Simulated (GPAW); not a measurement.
**A GW run on CsH (Fm-3m) in GPAW, with inputs changed**

What do changed inputs do to GW on CsH (Fm-3m)?

Calculated with GPAW 26.7.0; LDA and many-body steps on it, plane waves.

The database entry behind the starting cell differs from later determinations by our own check (0.1 to 0.3 % short, probably kX units), so it need not match the best structure at ambient conditions.

## (1) The structure

The structure is cubic, space group Fm-3m (No. 225). The conventional cell has a = 6.376 Å, b = 6.376 Å, c = 6.376 Å, α = 90.00°, β = 90.00°, γ = 90.00°. Cs has 6 H at 3.19 Å nearest. Nearest to H lie 6 Cs at 3.19 Å. Farther neighbours are not listed.

Structure file:

```
Cs H
1.0
     0.00000    3.18800    3.18800
     3.18800    0.00000    3.18800
     3.18800    3.18800    0.00000
Cs H
1 1
Direct
  0.00000 0.00000 0.00000
  0.50000 0.50000 0.50000
```

The cell and positions come from the Crystallography Open Database and are kept as given unless a step says otherwise. Spin-orbit coupling is left out unless a step names it.

## (2) Base

This step: GPAW 26.7.0; G0W0 on LDA, plane waves, PAW.

G0W0 replaces the xc potential by the self-energy, built once from these orbitals. Only a window of levels is corrected, while the sums run over the empty bands that the input names.

The input, run.py:

```python
import json
import numpy as np
from gpaw.mpi import world
from gpaw.response.g0w0 import G0W0

gw = G0W0('full.gpw',
    filename='gw',
    kpts=[0, 7],
    bands=(3, 7),
    ecut=60,
    nbands=68,
    integrate_gamma='WS',
    ppa=True)
gw.calculate()
res = {mode: {k: v for k, v in r.items() if k != 'sigma_eskwn'}
       for mode, r in gw.all_results.items()}

if world.rank == 0:
    with open('result.json', 'w') as f:
        json.dump(res, f, default=lambda x: x.tolist())
```

On the command line:

```console
$ mpirun -n 4 gpaw python run.py
```

Numbers of over 12 decimals in the logs are rounded to 6 here.

The program printed:

```text
Using integrator: PointIntegrator
FrequencyGridDescriptor(from 0.000+0.000j to 0.000+27.211j eV, 2 points)
Nonperiodic BCs:  [False False False]
Using integrator: PointIntegrator
FrequencyGridDescriptor(from 0.000+0.000j to 0.000+27.211j eV, 2 points)
Nonperiodic BCs:  [False False False]
  ___  _ _ _
 |   || | | |
 | | || | | |
 |__ ||_____|
 |___|

BZ k-points: Symmetries present (total): 48

  [... matrices ...]
64 k-points: 4 x 4 x 4 Monkhorst-Pack grid + [1/8,1/8,1/8]
8 k-points in the irreducible part of the Brillouin zone
       k-points in crystal coordinates                weights
   0:     0.00000000    0.00000000    0.00000000          1/64
   1:     0.25000000    0.25000000    0.00000000          6/64
   2:     0.25000000    0.25000000    0.25000000          8/64
   3:     0.50000000    0.25000000   -0.25000000          6/64
   4:     0.50000000    0.25000000    0.25000000         12/64
   5:     0.50000000    0.50000000    0.00000000          3/64
   6:     0.50000000    0.50000000    0.25000000         24/64
   7:     0.50000000    0.50000000    0.50000000          4/64

Distributing spins, k-points and bands (1 x 2 x 4) over 4 processes
Number of blocks: 1

Quasi particle states:
k-points (IBZ indices): [0, 7]
Band range: (3, 7)
  [... matrices ...]
Computational parameters:
Plane wave cut-off: 60 eV
Number of bands: 68
Coulomb cutoff: None
Broadening: 0.1 eV

fxc modes: GW
Kernel: RPA
Using Godby-Needs plasmon-pole approximation:
  Fitting energy: i*E0, E0 = 1.000 Hartree
Summing all q:

Calculating screened Coulomb potential
No Coulomb truncation
FrequencyGridDescriptor(from 0.000+0.000j to 0.000+27.211j eV, 2 points)
Removing empty qpoint cache files...

Calculating chi0 body with:
    Ground state adapter containing:
    Number of spins: 1
    Number of kpoints: 64
    Number of irreducible kpoints: 8
    Number of completely occupied states: 5
    Number of partially occupied states: 5
    Occupied states memory: 1.501694 M / cpu

    Linear response parametrization:
    q_c: [0.0, 0.0, 0.0]
    Number of frequency points: 2
    Planewave cutoff: 60.0
    Number of bands: 68
    Number of planewaves: 65
    Broadening (eta): 1e-06
    comm.size: 4
    kncomm.size: 4
    blockcomm.size: 1

    Memory estimate of potentially large arrays:
        chi0_wGG: 0.128937 M / cpu
Integrating chi0 body.

Symmetries of q_c:
    Direct symmetries (Uq -> q): 48
    Indirect symmetries (TUq -> q): 0
In total 48 allowed symmetries.

  [... matrices ...]
8 groups of equivalent kpoints. 87.5% reduction.

Integral kind: response function
Integrating chi0 head and wings.

Symmetries of q_c:
    Direct symmetries (Uq -> q): 48
    Indirect symmetries (TUq -> q): 0
In total 48 allowed symmetries.

  [... matrices ...]
8 groups of equivalent kpoints. 87.5% reduction.

Integral kind: response function wings

Calculating chi0 body with:
    Ground state adapter containing:
    Number of spins: 1
    Number of kpoints: 64
    Number of irreducible kpoints: 8
    Number of completely occupied states: 5
    Number of partially occupied states: 5
    Occupied states memory: 1.501694 M / cpu

[... the further q-points ...]

Results:
f:      Occupation numbers
eps:     KS-eigenvalues [eV]
vxc:     KS vxc [eV]
exx:     Exact exchange [eV]
sigma:   Self-energies [eV]
dsigma:  Self-energy derivatives
Z:       Renormalization factors
qp:      QP-energies [eV]

k-point 0 (0): (0.000, 0.000, 0.000)                GW
band       f     eps     vxc     exx   sigma  dsigma       Z      qp
                                                                   GW
   3   1.000  -5.287 -17.429 -21.627   2.542  -0.236   0.809  -6.627
   4   1.000   0.753  -9.039 -12.489   1.759  -0.260   0.794  -0.589
   5   0.000   7.624  -9.184  -4.245  -3.395  -0.197   0.835   8.914
   6   0.000   7.624  -9.184  -4.245  -3.395  -0.197   0.835   8.914

k-point 1 (7): (0.500, 0.500, 0.500)                GW
band       f     eps     vxc     exx   sigma  dsigma       Z      qp
                                                                   GW
   3   1.000  -5.384 -17.260 -21.483   2.544  -0.238   0.808  -6.739
   4   1.000   2.622 -10.854 -14.036   1.624  -0.255   0.797   1.381
   5   0.000   4.567  -7.650  -3.578  -3.029  -0.182   0.846   5.449
   6   0.000   7.188  -9.015  -4.374  -3.221  -0.192   0.839   8.379
```

It took 16 s on 4 MPI ranks of Arm Neoverse V2, shared host; peak memory 1 GiB; 63 s of CPU time.

This step gave:

```
G0W0 gap on the points computed              : 4.068 eV
least direct G0W0 gap on the computed points : 4.068 eV
Z at the valence top                         : 0.7966
Z at the conduction bottom                   : 0.8462
starting gap on the mesh                     : 1.945 eV
k of the valence top                         : 0.5, 0.5, 0.5
k of the conduction bottom                   : 0.5, 0.5, 0.5
```

The gap on the mesh goes from 1.95 eV to 4.07 eV, a correction of +2.12 eV.

## (3) Low response cutoff

Edit run.py of step 2 so:

```diff
@@ -9,4 +9,4 @@
     bands=(3, 7),
-    ecut=60,
-    nbands=68,
+    ecut=30,
+    nbands=105,
     integrate_gamma='WS',
```

On the command line:

```console
$ mpirun -n 4 gpaw python run.py
```

The program printed:

```text
Using integrator: PointIntegrator
FrequencyGridDescriptor(from 0.000+0.000j to 0.000+27.211j eV, 2 points)
Nonperiodic BCs:  [False False False]
Using integrator: PointIntegrator
FrequencyGridDescriptor(from 0.000+0.000j to 0.000+27.211j eV, 2 points)
Nonperiodic BCs:  [False False False]
  ___  _ _ _
 |   || | | |
 | | || | | |
 |__ ||_____|
 |___|

BZ k-points: Symmetries present (total): 48

  [... matrices ...]
64 k-points: 4 x 4 x 4 Monkhorst-Pack grid + [1/8,1/8,1/8]
8 k-points in the irreducible part of the Brillouin zone
       k-points in crystal coordinates                weights
   0:     0.00000000    0.00000000    0.00000000          1/64
   1:     0.25000000    0.25000000    0.00000000          6/64
   2:     0.25000000    0.25000000    0.25000000          8/64
[...]
6:     0.50000000    0.50000000    0.25000000         24/64
   7:     0.50000000    0.50000000    0.50000000          4/64

Distributing spins, k-points and bands (1 x 2 x 4) over 4 processes
Number of blocks: 1

Quasi particle states:
k-points (IBZ indices): [0, 7]
Band range: (3, 7)
  [... matrices ...]
Computational parameters:
Plane wave cut-off: 30 eV
Number of bands: 105
Coulomb cutoff: None
Broadening: 0.1 eV

fxc modes: GW
Kernel: RPA
Using Godby-Needs plasmon-pole approximation:
  Fitting energy: i*E0, E0 = 1.000 Hartree
Summing all q:

Calculating screened Coulomb potential
No Coulomb truncation
FrequencyGridDescriptor(from 0.000+0.000j to 0.000+27.211j eV, 2 points)
Removing empty qpoint cache files...

Calculating chi0 body with:
    Ground state adapter containing:
    Number of spins: 1
    Number of kpoints: 64
    Number of irreducible kpoints: 8
    Number of completely occupied states: 5
    Number of partially occupied states: 5
[...]
Number of frequency points: 2
    Planewave cutoff: 30.0
    Number of bands: 105
    Number of planewaves: 27
    Broadening (eta): 1e-06
    comm.size: 4
    kncomm.size: 4
    blockcomm.size: 1

    Memory estimate of potentially large arrays:
        chi0_wGG: 0.022247 M / cpu
Integrating chi0 body.

Symmetries of q_c:
    Direct symmetries (Uq -> q): 48
    Indirect symmetries (TUq -> q): 0
In total 48 allowed symmetries.

  [... matrices ...]
8 groups of equivalent kpoints. 87.5% reduction.

Integral kind: response function
Integrating chi0 head and wings.

Symmetries of q_c:
    Direct symmetries (Uq -> q): 48
    Indirect symmetries (TUq -> q): 0
In total 48 allowed symmetries.

  [... matrices ...]
8 groups of equivalent kpoints. 87.5% reduction.

Integral kind: response function wings

Calculating chi0 body with:
    Ground state adapter containing:
    Number of spins: 1
    Number of kpoints: 64
    Number of irreducible kpoints: 8
    Number of completely occupied states: 5
    Number of partially occupied states: 5
    Occupied states memory: 1.501694 M / cpu

    Linear response parametrization:
[... the further q-points ...]

Results:
f:      Occupation numbers
eps:     KS-eigenvalues [eV]
vxc:     KS vxc [eV]
exx:     Exact exchange [eV]
sigma:   Self-energies [eV]
dsigma:  Self-energy derivatives
Z:       Renormalization factors
qp:      QP-energies [eV]

k-point 0 (0): (0.000, 0.000, 0.000)                GW
band       f     eps     vxc     exx   sigma  dsigma       Z      qp
                                                                   GW
   3   1.000  -5.287 -17.429 -21.627   2.654  -0.226   0.816  -6.546
   4   1.000   0.753  -9.039 -12.489   1.838  -0.250   0.800  -0.536
   5   0.000   7.624  -9.184  -4.245  -3.439  -0.196   0.836   8.877
[...]
k-point 1 (7): (0.500, 0.500, 0.500)                GW
band       f     eps     vxc     exx   sigma  dsigma       Z      qp
                                                                   GW
[...]
5   0.000   4.567  -7.650  -3.578  -3.122  -0.184   0.845   5.370
   6   0.000   7.188  -9.015  -4.374  -3.248  -0.192   0.839   8.356
```

Wall time 20 s (4 MPI ranks); peak memory 1.1 GiB; 81 s of CPU time.

Numbers from this step:

- G0W0 gap on the points computed: 3.860 eV
- least direct G0W0 gap on the computed points: 3.860 eV
- Z at the valence top: 0.8105
- Z at the conduction bottom: 0.8449
- starting gap on the mesh: 1.945 eV
- k of the valence top: 0.5, 0.5, 0.5
- k of the conduction bottom: 0.5, 0.5, 0.5

## (4) Unknown kernel

This step: G0W0 with a vertex from the B3LYP kernel on LDA, plane waves, PAW.

Edit run.py of step 3 so:

```diff
@@ -9,6 +9,7 @@
     bands=(3, 7),
-    ecut=30,
+    ecut=80,
     nbands=105,
     integrate_gamma='WS',
-    ppa=True)
+    ppa=True,
+    xc='B3LYP')
 gw.calculate()
```

On the command line:

```console
$ mpirun -n 4 gpaw python run.py
```

The program printed:

```text
Using integrator: PointIntegrator
FrequencyGridDescriptor(from 0.000+0.000j to 0.000+27.211j eV, 2 points)
Nonperiodic BCs:  [False False False]
Using integrator: PointIntegrator
FrequencyGridDescriptor(from 0.000+0.000j to 0.000+27.211j eV, 2 points)
Nonperiodic BCs:  [False False False]

--- the script ended with ---
AttributeError: 'XCFlags' object has no attribute 'xc'
```

It took 12 s on 4 MPI ranks; peak memory 0.56 GiB.

The run stopped with an error after 12 s.

The program's words: AttributeError: 'XCFlags' object has no attribute 'xc'

The fault put into this input: unknown kernel.

## (5) The runs together

Times are wall times on 4 MPI ranks of Arm Neoverse V2, shared host, good to a factor of about two.

```csv
run,mesh,bands,screening cutoff (eV),DFT gap (eV),gap on the mesh (eV),direct (eV),time
base,4×4×4,68,60,1.945,4.068,4.068,16 s
low response cutoff,4×4×4,105,30,1.945,3.860,3.860,20 s
```

## (6) Summary of results

| Property | Result |
| --- | --- |
| base | 4.068 eV |
| low response cutoff | 3.860 eV |
| known limits | not at the basis limit; no spin-orbit coupling |

Low response cutoff: −0.208 eV against base (keys changed: ecut_chi and nbands; the shift is their joint effect). Bands and cutoff are finite, so the gap is not at the basis limit. The miss can reach some tenths of an eV and take either sign; the mesh is an error of its own. These stock PAW sets were not made for GW. In the G0W0 runs levels were corrected at 2 k points alone, so a gap called «on the mesh» is the least over those, and an edge elsewhere would be missed. The many-body steps are scalar-relativistic: spin-orbit coupling is not in them.

[Paths, hosts, dates, memory and timing lines, banners, echoed tables and standing remarks are left out of the program output.]

[Logs are printed without paths, hosts, clocks, repeated set-up lines and the standing remarks that a program may print on its own settings, such as how far it seeks lower states.]

[Runs of the session that timed out or met a known fault of the program may be left out.]

[Hosts, paths, dates, database ids (printed as entryN), source tags and the programs' standing remarks are cut or masked in the printed files.]
